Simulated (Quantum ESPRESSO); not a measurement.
# KClO2: valence-band photoemission, part 11 of 16

Wanted: projected DOS of KClO2, weighted into photoemission and X-ray emission spectra, at several levels of theory.

Quantum ESPRESSO 7.5; DFT, PBEsol, plane waves, ultrasoft GBRV pseudopotentials, scalar-relativistic (the session's first sound run).

So far. Step 9 (With LDA: bands): At this level the gap is 2.11 eV on the path. Step 10 (A coarser DOS mesh: self-consistent run): The run ends at a pressure of 0.12 GPa, with forces up to 0.49 eV/Å.

**11. A coarser DOS mesh: levels for the DOS**

The levels for the density of states are solved on the fixed potential, without another SCF cycle.

nscf.in reads:

```
&control
  calculation = 'nscf'
  prefix = 'pes'
  outdir = './tmp'
  pseudo_dir = './pp'
  verbosity = 'high'
/
&system
  ibrav = 0
  nat = 8
  ntyp = 3
  ecutwfc = 40.0
  ecutrho = 200.0
  occupations = 'smearing'
  nbnd = 48
  smearing = 'fd'
  degauss = 0.00147
/
&electrons
  conv_thr = 4.8e-08
  mixing_beta = 0.5
  electron_maxstep = 120
  diago_full_acc = .true.
/
ATOMIC_SPECIES
K 39.0983 k_pbesol_v1.4.uspp.F.UPF
Cl 35.4500 cl_pbesol_v1.4.uspp.F.UPF
O 15.9990 o_pbesol_v1.2.uspp.F.UPF
CELL_PARAMETERS angstrom
 3.072300000 -3.189900000 0.000000000
 3.072300000 3.189900000 0.000000000
 0.000000000 0.000000000 7.375500000
ATOMIC_POSITIONS crystal
K 0.000000000 0.000000000 0.500000000
K 0.000000000 0.000000000 0.000000000
Cl 0.468610000 0.531390000 0.750000000
Cl 0.531390000 0.468610000 0.250000000
O 0.881600000 0.531000000 0.250000000
O 0.118400000 0.469000000 0.750000000
O 0.531000000 0.881600000 0.750000000
O 0.469000000 0.118400000 0.250000000
K_POINTS automatic
4 4 2 0 0 0
```

Command:

```bash
$ OMP_NUM_THREADS=1 mpirun -n 4 pw.x -nk 4 -in nscf.in > nscf.out
```

The program printed:

```text
[banner, memory and clock lines left out]
Program PWSCF v.7.5 starts

          URL

     Atomic positions and unit cell read from directory:
     ./tmp/pes.save/

     Message from routine setup:
     using ibrav=0 with symmetry is DISCOURAGED, use correct ibrav instead

     G-vector sticks info

     bravais-lattice index     =            0
     lattice parameter (alat)  =       8.3693  a.u.
     unit-cell volume          =     975.5707 (a.u.)^3
     number of atoms/cell      =            8
     number of atomic types    =            3
     number of electrons       =        56.00
     number of Kohn-Sham states=           48
     kinetic-energy cutoff     =      40.0000  Ry
     charge density cutoff     =     200.0000  Ry
     Exchange-correlation= SLA  PW   PSX  PSC
                           (   1   4  10   8   0   0   0)

     celldm(1)=   8.369266  celldm(2)=   0.000000  celldm(3)=   0.000000
     celldm(4)=   0.000000  celldm(5)=   0.000000  celldm(6)=   0.000000

     crystal axes: (cart. coord. in units of alat)
               a(1) = (   0.693705  -0.720259   0.000000 )
               a(2) = (   0.693705   0.720259   0.000000 )
               a(3) = (   0.000000   0.000000   1.665340 )

     reciprocal axes: (cart. coord. in units 2 pi/alat)
               b(1) = (  0.720767 -0.694195  0.000000 )
               b(2) = (  0.720767  0.694195 -0.000000 )
               b(3) = ( -0.000000  0.000000  0.600478 )

     PseudoPot. # 1 for K  read from file:
     ./pp/k_pbesol_v1.4.uspp.F.UPF
     Pseudo is Ultrasoft + core correction, Zval =  9.0
     Generated by new atomic code, or converted to UPF format
     Using radial grid of  841 points,  6 beta functions with:
                l(1) =   0
                l(2) =   0
                l(3) =   1
                l(4) =   1
                l(5) =   2
                l(6) =   2
     Q(r) pseudized with  6 coefficients,  rinner =    1.500   1.500   1.500
                                                       1.500   1.500

     PseudoPot. # 2 for Cl read from file:
     ./pp/cl_pbesol_v1.4.uspp.F.UPF
     Pseudo is Ultrasoft + core correction, Zval =  7.0
     Generated by new atomic code, or converted to UPF format
     Using radial grid of  909 points,  6 beta functions with:
                l(1) =   0
                l(2) =   0
                l(3) =   1
                l(4) =   1
                l(5) =   2
                l(6) =   2
     Q(r) pseudized with  8 coefficients,  rinner =    1.300   1.300   1.300
                                                       1.300   1.300

     PseudoPot. # 3 for O  read from file:
     ./pp/o_pbesol_v1.2.uspp.F.UPF
     Pseudo is Ultrasoft + core correction, Zval =  6.0
     Generated by new atomic code, or converted to UPF format
     Using radial grid of  737 points,  5 beta functions with:
                l(1) =   0
                l(2) =   0
                l(3) =   1
                l(4) =   1
                l(5) =   2
     Q(r) pseudized with  8 coefficients,  rinner =    0.900   0.900   0.900
                                                       0.900   0.900

     atomic species   valence    mass     pseudopotential
     K                 9.00    39.09830     K ( 1.00)
     Cl                7.00    35.45000     Cl( 1.00)
     O                 6.00    15.99900     O ( 1.00)

      8 Sym. Ops., with inversion, found ( 4 have fractional translation)

                                    s                        frac. trans.

      isym =  1     identity

 cryst.   s( 1) = (     1          0          0      )
                  (     0          1          0      )
                  (     0          0          1      )

 cart.    s( 1) = (  1.0000000 -0.0000000  0.0000000 )
                  (  0.0000000  1.0000000  0.0000000 )
                  (  0.0000000  0.0000000  1.0000000 )

      isym =  2     180 deg rotation - cart. axis [0,0,1]

 cryst.   s( 2) = (    -1          0          0      )    f =(  0.0000000 )
                  (     0         -1          0      )       (  0.0000000 )
                  (     0          0          1      )       ( -0.5000000 )

 cart.    s( 2) = ( -1.0000000  0.0000000  0.0000000 )    f =(  0.0000000 )
                  ( -0.0000000 -1.0000000  0.0000000 )       (  0.0000000 )
                  (  0.0000000  0.0000000  1.0000000 )       ( -0.8326701 )

      isym =  3     180 deg rotation - cart. axis [0,1,0]

 cryst.   s( 3) = (     0         -1          0      )    f =(  0.0000000 )
                  (    -1          0          0      )       (  0.0000000 )
                  (     0          0         -1      )       ( -0.5000000 )

 cart.    s( 3) = ( -1.0000000 -0.0000000  0.0000000 )    f =(  0.0000000 )
                  ( -0.0000000  1.0000000  0.0000000 )       (  0.0000000 )
                  (  0.0000000  0.0000000 -1.0000000 )       ( -0.8326701 )

      isym =  4     180 deg rotation - cart. axis [1,0,0]

 cryst.   s( 4) = (     0          1          0      )
                  (     1          0          0      )
                  (     0          0         -1      )

 cart.    s( 4) = (  1.0000000  0.0000000  0.0000000 )
                  (  0.0000000 -1.0000000  0.0000000 )
                  (  0.0000000  0.0000000 -1.0000000 )

      isym =  5     inversion

 cryst.   s( 5) = (    -1          0          0      )
                  (     0         -1          0      )
                  (     0          0         -1      )

 cart.    s( 5) = ( -1.0000000  0.0000000  0.0000000 )
                  ( -0.0000000 -1.0000000  0.0000000 )
                  (  0.0000000  0.0000000 -1.0000000 )

      isym =  6     inv. 180 deg rotation - cart. axis [0,0,1]

 cryst.   s( 6) = (     1          0          0      )    f =(  0.0000000 )
                  (     0          1          0      )       (  0.0000000 )
                  (     0          0         -1      )       ( -0.5000000 )

 cart.    s( 6) = (  1.0000000 -0.0000000  0.0000000 )    f =(  0.0000000 )
                  (  0.0000000  1.0000000  0.0000000 )       (  0.0000000 )
                  (  0.0000000  0.0000000 -1.0000000 )       ( -0.8326701 )

      isym =  7     inv. 180 deg rotation - cart. axis [0,1,0]

 cryst.   s( 7) = (     0          1          0      )    f =(  0.0000000 )
                  (     1          0          0      )       (  0.0000000 )
                  (     0          0          1      )       ( -0.5000000 )

 cart.    s( 7) = (  1.0000000  0.0000000  0.0000000 )    f =(  0.0000000 )
                  (  0.0000000 -1.0000000  0.0000000 )       (  0.0000000 )
                  (  0.0000000  0.0000000  1.0000000 )       ( -0.8326701 )

[...]
2        K      tau(   2) = (  0.0000000  0.0000000  0.0000000  )
         3        Cl     tau(   3) = (  0.4686100  0.5313900  0.7500000  )
         4        Cl     tau(   4) = (  0.5313900  0.4686100  0.2500000  )
         5        O      tau(   5) = (  0.8816000  0.5310000  0.2500000  )
         6        O      tau(   6) = (  0.1184000  0.4690000  0.7500000  )
         7        O      tau(   7) = (  0.5310000  0.8816000  0.7500000  )
         8        O      tau(   8) = (  0.4690000  0.1184000  0.2500000  )

     number of k points=    14  Fermi-Dirac smearing, width (Ry)=  0.0015
                       cart. coord. in units 2pi/alat
        k(    1) = (   0.0000000   0.0000000   0.0000000), wk =   0.0625000
        k(    2) = (   0.0000000   0.0000000  -0.3002390), wk =   0.0625000
        k(    3) = (   0.1801917   0.1735487   0.0000000), wk =   0.2500000
        k(    4) = (   0.1801917   0.1735487  -0.3002390), wk =   0.2500000
        k(    5) = (  -0.3603835  -0.3470975   0.0000000), wk =   0.1250000
        k(    6) = (  -0.3603835  -0.3470975  -0.3002390), wk =   0.1250000
        k(    7) = (   0.3603835   0.0000000   0.0000000), wk =   0.1250000
        k(    8) = (   0.3603835   0.0000000  -0.3002390), wk =   0.1250000
        k(    9) = (  -0.1801917  -0.5206462   0.0000000), wk =   0.2500000
        k(   10) = (  -0.1801917  -0.5206462  -0.3002390), wk =   0.2500000
        k(   11) = (   0.0000000  -0.3470975   0.0000000), wk =   0.1250000
        k(   12) = (   0.0000000  -0.3470975  -0.3002390), wk =   0.1250000
        k(   13) = (  -0.7207670   0.0000000   0.0000000), wk =   0.0625000
        k(   14) = (  -0.7207670   0.0000000  -0.3002390), wk =   0.0625000

                       cryst. coord.
        k(    1) = (   0.0000000   0.0000000   0.0000000), wk =   0.0625000
        k(    2) = (   0.0000000   0.0000000  -0.5000000), wk =   0.0625000
[...]
k(    7) = (   0.2500000   0.2500000   0.0000000), wk =   0.1250000
        k(    8) = (   0.2500000   0.2500000  -0.5000000), wk =   0.1250000
        k(    9) = (   0.2500000  -0.5000000   0.0000000), wk =   0.2500000
        k(   10) = (   0.2500000  -0.5000000  -0.5000000), wk =   0.2500000
        k(   11) = (   0.2500000  -0.2500000   0.0000000), wk =   0.1250000
        k(   12) = (   0.2500000  -0.2500000  -0.5000000), wk =   0.1250000
        k(   13) = (  -0.5000000  -0.5000000   0.0000000), wk =   0.0625000
        k(   14) = (  -0.5000000  -0.5000000  -0.5000000), wk =   0.0625000

     Dense  grid:    46547 G-vectors     FFT dimensions: (  40,  40,  64)

     Smooth grid:    33331 G-vectors     FFT dimensions: (  36,  36,  60)

     Dynamical RAM for                 wfc:       3.05 MB

     Dynamical RAM for     wfc (w. buffer):       3.05 MB

     Dynamical RAM for           str. fact:       2.13 MB

     Dynamical RAM for           local pot:       0.00 MB

     Dynamical RAM for          nlocal pot:       7.89 MB

     Dynamical RAM for                qrad:       3.41 MB

     Dynamical RAM for          rho,v,vnew:       4.47 MB

     Dynamical RAM for           G-vectors:       2.92 MB

     Dynamical RAM for          h,s,v(r/c):       0.42 MB

     Dynamical RAM for          <psi|beta>:       0.09 MB

     Dynamical RAM for                 psi:       6.11 MB

     Dynamical RAM for                hpsi:       6.11 MB

     Dynamical RAM for                spsi:       6.11 MB

     Dynamical RAM for      wfcinit/wfcrot:       6.16 MB

     Dynamical RAM for           addusdens:      34.27 MB

     Check: negative core charge=   -0.000002

     The potential is recalculated from file :
     ./tmp/pes.save/charge-density

     negative rho (up, down):  2.570E-02 0.000E+00
     Starting wfcs are   40 randomized atomic wfcs +    8 random wfcs

     Band Structure Calculation
     Davidson diagonalization with overlap

     Computing kpt #:     1  of     4 on this pool

     Computing kpt #:     2  of     4 on this pool

     Computing kpt #:     3  of     4 on this pool

     Computing kpt #:     4  of     4 on this pool

     ethr =  8.57E-11,  avg # of iterations = 67.4

     End of band structure calculation

          k = 0.0000 0.0000 0.0000 (  4171 PWs)   bands (ev):

   -24.5671 -24.5308 -18.6528 -18.6335 -15.0300 -15.0300  -8.7154  -8.2602
    -8.1429  -8.0994  -8.0736  -8.0611  -7.9832  -7.7325  -3.3217  -3.3077
    -3.2695  -3.1276  -2.7441  -1.8429   1.3424   1.5198   1.5324   1.5861
     1.8080   1.8380   4.2536   4.7453   7.8806   9.2288   9.4879   9.6387
     9.7647  10.2411  10.5614  11.7062  11.9841  12.2314  12.7460  13.0051
    13.0693  13.5682  13.6949  13.8304  13.8481  14.0494  14.1529  15.7096

     occupation numbers
     1.0000   1.0000   1.0000   1.0000   1.0000   1.0000   1.0000   1.0000
     1.0000   1.0000   1.0000   1.0000   1.0000   1.0000   1.0000   1.0000
     1.0000   1.0000   1.0000   1.0000   1.0000   1.0000   1.0000   1.0000
     1.0000   1.0000   1.0000   1.0000   0.0000   0.0000   0.0000   0.0000
     0.0000   0.0000   0.0000   0.0000   0.0000   0.0000   0.0000   0.0000
     0.0000   0.0000   0.0000   0.0000   0.0000   0.0000   0.0000   0.0000

          k = 0.0000 0.0000-0.3002 (  4188 PWs)   bands (ev):

   -24.5490 -24.5490 -18.6431 -18.6431 -15.0300 -15.0300  -8.5288  -8.5288
    -8.1084  -8.1084  -8.0807  -8.0807  -7.8208  -7.8208  -3.2896  -3.2896
    -3.2539  -3.2539  -2.2846  -2.2846   1.4469   1.4469   1.6576   1.6576
     1.7195   1.7195   4.4867   4.4867   8.5911   8.5911   9.5548   9.5548
[...]
occupation numbers
[...]
k = 0.1802 0.1735 0.0000 (  4184 PWs)   bands (ev):

[...]
occupation numbers
[...]
k = 0.1802 0.1735-0.3002 (  4180 PWs)   bands (ev):

[...]
occupation numbers
[...]
k =-0.3604-0.3471 0.0000 (  4166 PWs)   bands (ev):

[...]
occupation numbers
[...]
k =-0.3604-0.3471-0.3002 (  4172 PWs)   bands (ev):

[...]
occupation numbers
[...]
k = 0.3604 0.0000 0.0000 (  4186 PWs)   bands (ev):

[...]
occupation numbers
[...]
k = 0.3604 0.0000-0.3002 (  4164 PWs)   bands (ev):

[...]
occupation numbers
[...]
k =-0.1802-0.5206 0.0000 (  4152 PWs)   bands (ev):

[...]
occupation numbers
[...]
k =-0.1802-0.5206-0.3002 (  4160 PWs)   bands (ev):

[...]
occupation numbers
[...]
k = 0.0000-0.3471 0.0000 (  4164 PWs)   bands (ev):

[...]
occupation numbers
[...]
k = 0.0000-0.3471-0.3002 (  4168 PWs)   bands (ev):

[...]
occupation numbers
[...]
k =-0.7208 0.0000 0.0000 (  4148 PWs)   bands (ev):

[...]
occupation numbers
[...]
k =-0.7208 0.0000-0.3002 (  4148 PWs)   bands (ev):

[...]
10.7744  10.7744  12.6778  12.6778  13.0349  13.0349  13.3848  13.3848
    13.4151  13.4151  13.8304  13.8304  14.1379  14.1379  14.4393  14.4393

     occupation numbers
     1.0000   1.0000   1.0000   1.0000   1.0000   1.0000   1.0000   1.0000
     1.0000   1.0000   1.0000   1.0000   1.0000   1.0000   1.0000   1.0000
     1.0000   1.0000   1.0000   1.0000   1.0000   1.0000   1.0000   1.0000
     1.0000   1.0000   1.0000   1.0000   0.0000   0.0000   0.0000   0.0000
     0.0000   0.0000   0.0000   0.0000   0.0000   0.0000   0.0000   0.0000
     0.0000   0.0000   0.0000   0.0000   0.0000   0.0000   0.0000   0.0000

     the Fermi energy is     6.0801 ev
     (compare with:     6.3378 eV, computed in scf)

     XML data file, pseudopotentials, collected wavefunctions

                                        0.00s GPU  (     272 calls)
```

Wall time 30 s (4 MPI ranks of Arm Neoverse V1, shared host).

This step gave:

```yaml
fermi_energy: 6.080 eV
```

(Part 11 of 16 ends here.)

[Logs are printed without paths, hosts, clocks, repeated set-up lines and the standing remarks that a program may print on its own settings, such as how far it seeks lower states.]

[Hosts, paths, dates, database ids (printed as entryN), source tags and the programs' standing remarks are cut or masked in the printed files.]

[Maps of the electrostatic potential energy from the unnamed code leave out the sawtooth potential of an applied field or a dipole correction, so their vacuum need not be flat; work functions include it.]

[Peak lists hold at most the 14 tallest peaks of each spectrum; further lines can be left out.]
